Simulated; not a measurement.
# The false plateau in GW convergence: ZnGeP2 (I-42d), part 2 of 2

Aim: vary empty bands and screening cutoff apart and together in G0W0 on ZnGeP2 (I-42d).

G0W0 on PBE, plane waves, PAW; PAW set soft_1. Known limits of the many-body steps: not at the basis limit; no spin-orbit coupling.

So far. Step 7 (669 empty bands, screening to 150 eV): The G0W0 gap on the mesh is 1.831 eV.

The database entry behind the starting cell differs from later determinations by our own check (c about 0.5 % long), so it need not match the best structure at ambient conditions.

**8. 1188 empty bands, screening to 220 eV**

The input, input.yaml:

```yaml
crystal:
  lattice:
    - [-2.73, 2.73, 5.38]
    - [2.73, -2.73, 5.38]
    - [2.73, 2.73, -5.38]
  atoms:
    - { symbol: Zn, position: [0.0, 0.0, 0.0] }
    - { symbol: Zn, position: [0.75, 0.25, 0.5] }
    - { symbol: Ge, position: [0.5, 0.5, 0.0] }
    - { symbol: Ge, position: [0.25, 0.75, 0.5] }
    - { symbol: P, position: [0.375, 0.3778258651, 0.5028258651] }
    - { symbol: P, position: [0.6221741349, 0.125, 0.9971741349] }
    - { symbol: P, position: [0.875, 0.8721741349, 0.4971741349] }
    - { symbol: P, position: [0.1278258651, 0.625, 0.0028258651] }
kpoints:
  mp_grid: { grid: [4, 4, 4] }
hamiltonian:
  xc: pbe
  pseudopotentials: { kind: paw, paw: { folder: soft_1 } }
scf:
  occupations: { method: fixed }
gw:
  n_empty_bands: 1188
  ecut_chi: 220
  qp_bands: [v2, c2]
  qp_kpoints: band_edges
  screening: { model: contour_deformation }
```

Run with:

```bash
dft run input.yaml --threads 2 --pin off --max-ram 73728MiB --backend cuda --events-out ev --progress --plain --runs-dir out --devices 1 --max-vram 13GiB
```

Numbers of over 12 decimals in the logs are rounded to 6 here.

What it wrote:

```text
GPUs: using 1 of 1 available (devices: 1).
[...]
GPU FFT provider: cuFFT
GPU libraries: cuBLAS 13.8.2, cuFFT 12.4.0, cuSOLVER 12.3.4
Crystal: 8 atoms, lattice volume = 160.386 Å³
Basis set: ecut = 420 eV, 3081 PW (Γ)
Bands: 44, of which v1, the nominal top of the filled ones, is band 36 counted from 1 (35 counted from 0)
Symmetry: 8 space group operations
[...]
k-points: 13 of 64 (time reversal used)
[...]
1    38      9.3844   -10.5992    -4.1582   -14.8246  0.7571     9.4517     9.4516  root
[...]
12    35      5.9523   -17.1950     1.8933   -14.6103  0.7430     5.2501     5.2610  root
    12    36      5.9523   -17.1950     1.8933   -14.6103  0.7430     5.2501     5.2610  root
    12    37      8.5477    -9.3598    -3.7509   -13.0745  0.7721     8.5116     8.5116  root
    12    38      8.5477    -9.3598    -3.7509   -13.0745  0.7721     8.5116     8.5116  root
[key lines of the parts left out:]
SCF converged after 9 iterations
Free energy (F): -18252.579679 eV
Fermi energy:    7.308231 eV
```

It took 1.7 min on 1 × NVIDIA H100 80GB HBM3 (shared by 6 runs) with 2 threads of AMD EPYC 7R13 (Zen 3), shared host; peak memory 4.7 GiB.

The G0W0 gap on the mesh is 1.830 eV.

**9. 364 empty bands, screening to 300 eV**

Changes to input.yaml since step 8:

```diff
@@ -22,4 +22,4 @@
 gw:
-  n_empty_bands: 1188
-  ecut_chi: 220
+  n_empty_bands: 364
+  ecut_chi: 300
   qp_bands: [v2, c2]
```

What it wrote:

```text
GPUs: using 1 of 1 available (devices: 1).
[...]
GPU FFT provider: cuFFT
GPU libraries: cuBLAS 13.8.2, cuFFT 12.4.0, cuSOLVER 12.3.4
Crystal: 8 atoms, lattice volume = 160.386 Å³
Basis set: ecut = 420 eV, 3081 PW (Γ)
Bands: 44, of which v1, the nominal top of the filled ones, is band 36 counted from 1 (35 counted from 0)
Symmetry: 8 space group operations
[...]
k-points: 13 of 64 (time reversal used)
[...]
1    38      9.3844   -10.5992    -3.9328   -14.8246  0.7571     9.6785     9.6771  root
[...]
12    35      5.9523   -17.1950     2.0484   -14.6103  0.7429     5.4098     5.4160  root
    12    36      5.9523   -17.1950     2.0484   -14.6103  0.7429     5.4098     5.4160  root
    12    37      8.5477    -9.3598    -3.5714   -13.0745  0.7720     8.6913     8.6910  root
    12    38      8.5477    -9.3598    -3.5714   -13.0745  0.7720     8.6913     8.6910  root
[key lines of the parts left out:]
SCF converged after 9 iterations
Free energy (F): -18252.579679 eV
Fermi energy:    7.308231 eV
```

It took 56 s on 1 × NVIDIA H100 80GB HBM3 (shared by 6 runs) with 2 threads; peak memory 7.8 GiB.

The G0W0 gap on the mesh is 1.832 eV.

**10. 1892 empty bands, screening to 300 eV**

Changes to input.yaml since step 9:

```diff
@@ -22,3 +22,3 @@
 gw:
-  n_empty_bands: 364
+  n_empty_bands: 1892
   ecut_chi: 300
```

What it wrote:

```text
GPUs: using 1 of 1 available (devices: 1).
[...]
GPU FFT provider: cuFFT
GPU libraries: cuBLAS 13.8.2, cuFFT 12.4.0, cuSOLVER 12.3.4
Crystal: 8 atoms, lattice volume = 160.386 Å³
Basis set: ecut = 420 eV, 3081 PW (Γ)
Bands: 44, of which v1, the nominal top of the filled ones, is band 36 counted from 1 (35 counted from 0)
Symmetry: 8 space group operations
[...]
k-points: 13 of 64 (time reversal used)
[...]
1    38      9.3844   -10.5992    -4.2025   -14.8246  0.7569     9.4073     9.4073  root
[...]
12    35      5.9523   -17.1950     1.8646   -14.6103  0.7429     5.2203     5.2322  root
    12    36      5.9523   -17.1950     1.8646   -14.6103  0.7429     5.2203     5.2322  root
    12    37      8.5477    -9.3598    -3.7836   -13.0745  0.7720     8.4789     8.4788  root
    12    38      8.5477    -9.3598    -3.7836   -13.0745  0.7720     8.4789     8.4788  root
[key lines of the parts left out:]
SCF converged after 9 iterations
Free energy (F): -18252.579679 eV
Fermi energy:    7.308231 eV
```

Elapsed: 6.7 min, on 1 × NVIDIA H100 80GB HBM3 (shared by 6 runs) with 2 threads; peak memory 9.8 GiB.

The G0W0 gap on the mesh is 1.833 eV.

**11. The grid**

Start PBE, 4×4×4 mesh. Times are wall times on 1 × NVIDIA H100 80GB HBM3 (shared by 6 runs) with 2 threads of AMD EPYC 7R13 (Zen 3), shared host, good to a factor of about two.

| cutoff (eV) | plane waves at q = 0 | bands summed | gap (eV) | Σc valence (eV) | Σc conduction (eV) | time |
| --- | --- | --- | --- | --- | --- | --- |
| 50 | 123 | 164 | 1.697 | 1.72 | -3.42 | 14 s |
| 50 | 123 | 705 | 1.671 | 1.54 | -3.62 | 34 s |
| 100 | 381 | 400 | 1.808 | 1.40 | -3.58 | 32 s |
| 100 | 381 | 1928 | 1.794 | 1.31 | -3.68 | 5.8 min |
| 150 | 679 | 164 | 1.778 | 1.69 | -3.37 | 21 s |
| 150 | 679 | 705 | 1.831 | 1.28 | -3.68 | 45 s |
| 220 | 1193 | 1224 | 1.830 | 1.21 | -3.75 | 1.7 min |
| 300 | 1911 | 400 | 1.832 | 1.39 | -3.57 | 56 s |
| 300 | 1911 | 1928 | 1.833 | 1.17 | -3.78 | 6.7 min |

**12. Results**

| Item | Value |
| --- | --- |
| 164 bands, 50 eV | 1.697 eV |
| 705 bands, 50 eV | 1.671 eV |
| 400 bands, 100 eV | 1.808 eV |
| 1928 bands, 100 eV | 1.794 eV |
| 164 bands, 150 eV | 1.778 eV |
| 705 bands, 150 eV | 1.831 eV |
| 1224 bands, 220 eV | 1.830 eV |
| 400 bands, 300 eV | 1.832 eV |
| 1928 bands, 300 eV | 1.833 eV |
| estimated limit along the diagonal | 1.84 eV |
| mesh and start | 4×4×4, PBE |

**Reading.** At 50 eV, going from 164 to 705 bands moves the gap by −0.03 eV. At 100 eV, going from 400 to 1928 bands moves the gap by −0.01 eV. At 150 eV, going from 164 to 705 bands moves the gap by +0.05 eV. At 300 eV, going from 400 to 1928 bands moves the gap by +0.001 eV. At 164 bands, raising the cutoff from 50 to 150 eV moves it by +0.08 eV. At 705 bands, raising the cutoff from 50 to 150 eV moves it by +0.16 eV. At 400 bands, raising the cutoff from 100 to 300 eV moves it by +0.02 eV. At 1928 bands, raising the cutoff from 100 to 300 eV moves it by +0.04 eV. Along the diagonal, where both rise together, the two highest rungs point to 1.84 eV. Gaps are over the mesh's points; an edge off the mesh would be missed. A low cutoff hides what high bands add, so a band series at one cutoff can look settled before the gap is. The many-body steps are scalar-relativistic: spin-orbit coupling is not in them.

[Paths, hosts, dates, memory and timing lines, banners, echoed tables and standing remarks are left out of the program output.]

[Logs are printed without paths, hosts, clocks, repeated set-up lines and the standing remarks that a program may print on its own settings, such as how far it seeks lower states.]

[Runs of the session that timed out or met a known fault of the program may be left out.]

[Cells called generated may have been cut or substituted from an entry of the Crystallography Open Database or the Materials Project.]

[Hosts, paths, dates, database ids (printed as entryN), source tags and the programs' standing remarks are cut or masked in the printed files.]
